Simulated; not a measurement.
# Charge state +1 of V_Ca in CaO (Fm-3m), part 2 of 2

One charge state (+1) of a vacancy in CaO (Fm-3m), run in a cell of 54 host atoms with 1 Ca taken out.

Plane-wave PAW DFT, r2SCAN; relaxation and single points of a defect supercell at fixed charge in a uniform background.

So far: Starting point; Geometry, r2SCAN.

## 2. Geometry, r2SCAN (continued)

Level of this step: plane-wave PAW DFT, r2SCAN; relaxation of all atoms of a defect supercell at fixed charge in a uniform background; PAW set soft_1.

Relaxation path:

```
step  energy less that of the first step (eV)  largest force component (eV/Å)
   1                                   0.0000                          1.1979
   2                                  -0.9592                          0.6621
   3                                  -1.1964                          0.2920
   4                                  -1.2132                          0.0511
   5                                  -1.2138                          0.0256
   6                                  -1.2141                          0.0091
   7                                  -1.2142                          0.0095
   8                                  -1.2294                          0.1808
   9                                  -1.2417                          0.0837
  10                                  -1.2461                          0.0346
  11                                  -1.2465                          0.0112
```

The atoms that moved most (Å, from the sites as typed, ahead of the random displacement, the mean shift of all atoms taken out):

```
atom      dx      dy      dz  length
 O34   0.152   0.000   0.000   0.152
 O44  -0.151  -0.001  -0.001   0.151
 O28   0.000   0.000  -0.150   0.150
 O32   0.000  -0.150   0.000   0.150
 O50   0.001  -0.001   0.150   0.150
 O46   0.001   0.150  -0.001   0.150
 Ca9   0.037  -0.039  -0.001   0.054
Ca13   0.037  -0.001  -0.039   0.054
```

The largest force component ends at 0.0112 eV/Å, within the tolerance of 0.02 eV/Å. The energy fell by 1.25 eV, counted from the randomly displaced start.

The atoms nearest to the centre after the run:

```
atom  distance (Å)
 O32         2.508
 O28         2.508
 O34         2.509
 O50         2.515
 O46         2.515
 O44         2.519
Ca21         3.281
Ca35         3.281
Ca39         3.287
Ca33         3.287
Ca52         3.287
Ca49         3.290
Ca45         3.290
Ca37         3.291
Ca47         3.291
Ca13         3.292
```

## 3. Levels and charges at this geometry

Defect states can disperse in a cell of this size, so the energy is taken again at a 2×2×2 shifted mesh, on the relaxed structure. This run also reports how far each state near the gap is spread, and the spin density at the nuclei.

The sampling is now a 2×2×2 shifted mesh.

File qp1_M1.point/input.yaml:

```yaml
crystal:
  checkpoint: "../qp1_M1.relax_smeared.run"
  host: checkpoint
total_charge: 1
basis:
  ecutwfc: 500
  xc_grid: 2
hamiltonian:
  xc: r2scan
  pseudopotentials: { kind: paw, paw: { folder: soft_1 } }
kpoints:
  mp_grid: { grid: [2, 2, 2], shift: [0.5, 0.5, 0.5] }
magnetization:
  spin_polarized: true
  initial_magnetization: 1
  spin_locking: { lock_magnetization: hard }
scf:
  occupations: { method: fermi_dirac, width: 0.01 }
  max_iter: 60
output:
  forces: true
  eigenvalues: true
  charged_corrections:
    epsilon: 3.85
    static_epsilon: 16.67
    defect_position: [0.666667, 0.666667, 0.333333]
  eigenstates: { localisation: true }
  populations: true
  efg: {}
checkpoint:
  read: "../qp1_M1.relax_smeared.run"
  write: "../qp1_M1.point.run"
  compress: false
  write_wavefunctions: false
  write_every: 100000
```

The run is started by

```bash
dft run input.yaml --threads 4 --pin off --max-ram 15073MiB --backend cpu --events-out ev --progress --plain --runs-dir out
```

Numbers of over 12 decimals in the logs are rounded to 6 here.

The log of the run:

```text
[...]
Warning: the atoms were moved onto the symmetric positions of the space group found under crystal.symmetry.tolerance 1.0e-5 (fractional; [...]
[...]
Warning: checkpoint.read: the run can stay near the saved state's solution: 43 site(s) moved relative to the saved geometry (max |Δs| = 4.997e-6 fractional); [...]
crystal.checkpoint: the structure is that of <dir>, a `relax` run, at its step 11: its result, under r2scan at a charge of 1 e; 53 atoms read, 0 with a starting moment; crystal.structure_sha256 for this input is
[...]
Crystal: 53 atoms, lattice volume = 711.349 Å³
Basis set: ecut = 500 eV, 18149 PW (Γ), exchange–correlation on 150×150×150 points (8 copies of the dense FFT grid, shifted against one another)
Bands: 264, of which v1, the nominal top of the filled ones, is band 211 counted from 1 (210 counted from 0)
Symmetry: 2 space group operations
[...]
k-points: 3 of 8 (time reversal used)
[...]
Starting moments: Σ|m| = 1 μB on 53 of 53 sites; this step starts from the density that it was given
[...]
SCF iter  16: F=-62816.270319 eV  HF=-62816.270319 eV  |F-HF|=8.44e-10  |Δ(HF+E_count)|=  6.11e-10  Δρ=3.28e-7 (↑2.66e-7 ↓3.28e-7)  dr2=1.51e-9  dr2_τ=3.25e-11  dr2_m=9.54e-11  M=1.000 μB ∫|m|=2.459 μB  ethr=3.55e-12  ⟨swp⟩=2.0  Hψ=2709  notcnv=0
SCF 1 converged in 16 iterations: F = -62816.270319 eV  dr2 = 1.51e-9
[...]
this state was not tested for a lower state beside it, because the mixer in use, unlike msr1, does not test its closes by its own steps (another_mixer; see scf.mixing.algorithm and scf.lower_state_search)
SCF converged after 16 iterations
Magnetization: 1.0000 μB (211.0000 up, 210.0000 down)
Absolute magnetization: 2.4796 μB (∫|ρ↑−ρ↓|, with the PAW one-centre terms)
[...]
Per-site moments (μB) at R_I (Å): [(0.00326772, 0.919396), (-0.010707, 0.973670), (0.000618796, 0.973670), [... 50 left out ...]
Free energy (F): -62816.270319 eV
[...]
Internal energy: -62816.265353 eV  (E = F + TS)
E sigma→0 (E₀):  -62816.267836 eV
Entropy (-TS):   -0.004966 eV (-0.094 meV/atom)
Fermi energy:    7.262620 (↑ 7.248818, ↓ 7.336949) eV
[...]
--- Forces (eV/Å), atoms counted from 1 ---
  atom   1  Ca    -0.01454548    -0.02882171     0.02517108
  atom   2  O     -0.01034163    -0.00550868     0.00585598
  [... 18 atoms left out ...]
  atom  21  Ca     0.04049876    -0.07324965    -0.00600015
  [... 6 atoms left out ...]
  atom  28  O     -0.01138667    -0.01552058     0.05734471
  [... 3 atoms left out ...]
  atom  32  O     -0.01138667     0.05734471    -0.01552058
  atom  33  Ca    -0.00924654    -0.01648259    -0.01648259
  atom  34  O     -0.06764959     0.01199382     0.01199382
  atom  35  Ca     0.04049876    -0.00600015    -0.07324965
  [... 3 atoms left out ...]
  atom  39  Ca     0.04029050     0.01276060     0.05647162
  [... 4 atoms left out ...]
  atom  44  O      0.06522320    -0.00753605    -0.00753605
  [... 1 atom left out ...]
  atom  46  O      0.00867239    -0.05678563     0.01527227
  [... 3 atoms left out ...]
  atom  50  O      0.00867239     0.01527227    -0.05678563
  [... 3 atoms left out ...]
  max |Σ_I F_I| component: 2.90e-2 eV/Å
--- PAW observables at the nuclei: V_zz in 10²¹ V/m², potentials from the cell's mean, atoms counted from 1 ---
  [... 40 lines on atoms farther from the defect left out ...]
  atom  21  Ca V_zz =    -0.733782   η = 0.9067   by run symmetry: allowed
            electrostatic potential = -2217.097296 V   contact ρ = 41614.014853 e/Å³   contact ρ_s (e/Å³): all electrons -0.029819, valence -0.031817
  [... 12 lines on atoms farther from the defect left out ...]
  atom  28  O  V_zz =    +5.780829   η = 0.1033   by run symmetry: allowed
[...]
atom  32  O  V_zz =    +5.780829   η = 0.1033   by run symmetry: allowed
[...]
atom  33  Ca V_zz =    -0.677546   η = 0.9574   by run symmetry: allowed
[...]
atom  34  O  V_zz =    +5.558250   η = 0.1116   by run symmetry: allowed
[...]
atom  35  Ca V_zz =    -0.733782   η = 0.9067   by run symmetry: allowed
[...]
atom  39  Ca V_zz =    -0.700670   η = 0.9234   by run symmetry: allowed
[...]
atom  44  O  V_zz =    +5.581653   η = 0.1111   by run symmetry: allowed
[...]
atom  46  O  V_zz =    +5.690564   η = 0.1051   by run symmetry: allowed
[...]
atom  50  O  V_zz =    +5.690564   η = 0.1051   by run symmetry: allowed
[...]
--- Charged-cell corrections in eV (Makov–Payne, q = +1.000 e, ε = 3.850 of the electrons, 16.670 with the ions) ---
[...]
E_corr1          = +0.605071  (monopole, q²α_M/2εL)
  F Makov-Payne    = n/a  (the rows are of the electrons' constant alone; dft place-levels tells what screens the charge)
[...]
--- Band table (eV; the first three rows and the last of 6) ---
[...]
[... further k-points left out ...]
--- Löwdin populations: 53 sites ---
  site symbol       q [e]    m [muB]
     0     Ca      8.3195    -0.0002
     1      O      7.3236    -0.0119
  [... 18 atoms left out ...]
    20     Ca      8.3166    -0.0019
  [... 6 atoms left out ...]
    27      O      7.2212     0.2426
  [... 3 atoms left out ...]
    31      O      7.2212     0.2426
    32     Ca      8.3168    -0.0020
    33      O      7.2260     0.2333
    34     Ca      8.3166    -0.0019
  [... 3 atoms left out ...]
    38     Ca      8.3166    -0.0019
  [... 4 atoms left out ...]
    43      O      7.2258     0.2339
  [... 1 atom left out ...]
    45      O      7.2230     0.2392
  [... 3 atoms left out ...]
    49      O      7.2230     0.2392
  [... 3 atoms left out ...]
  spilling = 0.017649 (of n_electrons = 421.000000)
```

Elapsed: 3.2 min, on 4 threads of Arm Neoverse V2, shared host; peak memory 4.9 GiB.

In the SCF lines HF is the Harris–Foulkes energy and dr2 the Hartree energy of the density residual, in eV; the loop may stop once dr2 is under the threshold and the program's other checks hold. Hψ counts applications of the Hamiltonian.

Under r2SCAN at a 2×2×2 shifted mesh the largest force component on this structure is 0.07 eV/Å.

States next to the filling edge at the first k-point, on the run's own zero (eigenstates.tsv). The participation number counts the atoms that a state is spread over, of 53; bands count from 0.

```
spin  band  energy (eV)  occupation  participation  largest share on  share
down   204        7.076        1.00           20.8                O2   0.07
down   205        7.102        1.00           17.8               O34   0.14
down   206        7.105        1.00           16.4               O46   0.11
down   207        7.254        1.00           16.8               O34   0.14
down   208        7.258        1.00           16.5               O28   0.11
down   209        7.271        1.00           24.1               O46   0.06
down   210        7.470        0.00           11.0               O44   0.18
down   211        7.474        0.00           10.6               O28   0.14
down   212       12.372        0.00           43.3               Ca5   0.04
down   213       12.407        0.00           43.2               Ca5   0.03
down   214       12.411        0.00           43.3              Ca37   0.03
  up   204        6.998        1.00           22.8               O38   0.06
  up   205        7.024        1.00           25.4               O10   0.06
  up   206        7.051        1.00           21.9               O42   0.08
  up   207        7.053        1.00           21.6               O26   0.07
  up   208        7.058        1.00           24.7               O38   0.06
  up   209        7.180        1.00           26.3                O8   0.05
  up   210        7.339        0.00           26.1               O26   0.05
  up   211        7.342        0.00           25.8               O26   0.05
  up   212       12.371        0.00           43.4               Ca5   0.04
  up   213       12.406        0.00           43.2               Ca5   0.03
  up   214       12.409        0.00           43.4              Ca37   0.03
```

Valence electrons by atom (Löwdin), nearest atoms first, with the excess over far atoms of the same element, which can also hold differences between inequivalent host sites (the log counts sites from 0):

```
atom  distance from the centre (Å)  electrons  excess
 O32                          2.51      7.221  -0.100
 O28                          2.51      7.221  -0.100
 O34                          2.51      7.226  -0.095
 O50                          2.52      7.223  -0.098
 O46                          2.52      7.223  -0.098
 O44                          2.52      7.226  -0.096
Ca21                          3.28      8.317  -0.006
Ca35                          3.28      8.317  -0.006
```

The largest moments in the atoms' spheres: O28 0.22, O32 0.22, O46 0.22, O50 0.22, O44 0.21, O34 0.21 μB.

From the caveats of place-levels on the r2SCAN run of this state at a 2×2×2 shifted mesh, each cut to its opening words:

- charge +1 (1 μB): it parts from the run at its places by a charge that spreads by about 2 Å along one vector (1.4 Å or more is wide), by the spins about the atoms, where the [...]
- charge +1 (1 μB): a band-filling correction moves a carrier to the host's band edge, which changes its energy by -0.192 eV
- charge +1 (1 μB): its alignment with the host at atomic sites is doubtful: the cell is too small to show whether the defect's potential has decayed: take a larger one
- charge +1 (1 μB): its moments are held at its close (magnetization.spin_locking), by a field of 0.011 eV a Bohr magneton, and its energy and levels are of the state that this [...]
- charge +1 (1 μB): flagged: stability check not made

## 4. What came out

```json
{"charge": "+1", "total moment": "1.00 μB, locked in the input", "energy gained in the first finished relaxation of this state as set up": "1.25 eV, from the randomly displaced start", "largest displacement from the ideal sites": "0.15 Å", "atoms nearest to the centre": "O 2.51, O 2.51, O 2.51, O 2.52, O 2.52, O 2.52 Å", "states at the filling edge": "filled in part", "largest moment in an atom's sphere": "0.22 μB on O28; 5 others come within a tenth of that"}
```

**Reading.** At charge +1 the cell relaxes by 1.25 eV from its start (a figure that depends in part on that start) in its first finished relaxation; after the last one (r2SCAN) atoms stand up to 0.15 Å from the ideal sites. place-levels (r2SCAN) holds charge +1 at 1 μB, and puts (+1/0) at 0.00 eV (with band filling) above the valence top, with a gap of 4.18 eV. The energy fell by 1.247 eV from the randomly displaced start; against the sites as typed, O34 ends farthest off, by 0.15 Å, once the mean shift is taken out. Against a neutral run at the same places, place-levels reads the difference in charge as wide (2.00 Å where it is widest against the cell, wide from 1.42 Å); the carrier so read can be that of either run. Under r2SCAN at a 2×2×2 shifted mesh, some levels at the filling edge are filled in part, under a smearing of 0.01 eV. Under r2SCAN at a 2×2×2 shifted mesh, the place-levels run that reads this state adds a band-filling term of -0.19 eV, which it does where it finds carriers beyond a band edge of the host. Fixed occupations did not converge here, and a width of 0.01 eV did. Limits: r2SCAN makes the gap too small and tends to spread out bound carriers.

[Logs are printed without paths, hosts, clocks, repeated set-up lines and the standing remarks that a program may print on its own settings, such as how far it seeks lower states.]

[Hosts, paths, dates, database ids (printed as entryN), source tags and the programs' standing remarks are cut or masked in the printed files.]

[A defect's name tells the site on which it was built; relaxed atoms can leave that site.]

[For some hosts the program warned that the k-mesh of the response run may be too coarse for force constants and the static dielectric constant; such warnings are not shown here.]
